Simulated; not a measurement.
Consider KAgF3 (Cmmm).

```cif
data_structure
_symmetry_space_group_name_H-M 'P 1'
_symmetry_Int_Tables_number 1
_cell_length_a 4.4040
_cell_length_b 4.4040
_cell_length_c 4.1500
_cell_angle_alpha 90.000
_cell_angle_beta 90.000
_cell_angle_gamma 90.773
_cell_volume 80.48
loop_
_atom_site_label
_atom_site_type_symbol
_atom_site_fract_x
_atom_site_fract_y
_atom_site_fract_z
_atom_site_occupancy
K1 K 0.00000 0.00000 0.50000 1
Ag2 Ag 0.50000 0.50000 0.00000 1
F3 F 0.50000 0.00000 0.00000 1
F4 F 0.00000 0.50000 0.00000 1
F5 F 0.50000 0.50000 0.50000 1
```

The cell and positions come from the Crystallography Open Database and are kept as given unless a step says otherwise. PAW set soft_2, made with PBE.

A constrained-RPA run (non-magnetic LDA; Ag d + anion p, bands v14 to v1, 4×4×4 mesh, medium accuracy) builds 14 functions on bands 8.0 eV wide, with 27.0 electrons in the window. The bare on-site interaction is 19.5 eV and the bare J 0.75 eV.

Q: What U and J survive the screening?

On the Ag d shell, U = 9.22 eV (47 % of the bare value), U′ = 8.04 eV, J = 0.59 eV.

The parent state is non-magnetic and the interaction static (zero frequency); U depends on the window and the orbitals, so it belongs to this model alone. A window that holds the anion p bands defines a model with explicit ligands; its U belongs to that model and is not the U of DFT+U.

The run (SCF and constrained RPA, LDA, KAgF3, 5 atoms, k-mesh 8×8×8, cutoff 420 eV, screening k-mesh 4×4×4) took 24 min on 4 threads of Arm Neoverse N1, shared host.

[Paths, hosts, dates, memory and timing lines, banners, echoed tables and standing remarks are left out of the program output.]

[Logs are printed without paths, hosts, clocks, repeated set-up lines and the standing remarks that a program may print on its own settings, such as how far it seeks lower states.]

[Runs of the session that timed out or met a known fault of the program may be left out.]

[Hosts, paths, dates, database ids (printed as entryN), source tags and the programs' standing remarks are cut or masked in the printed files.]
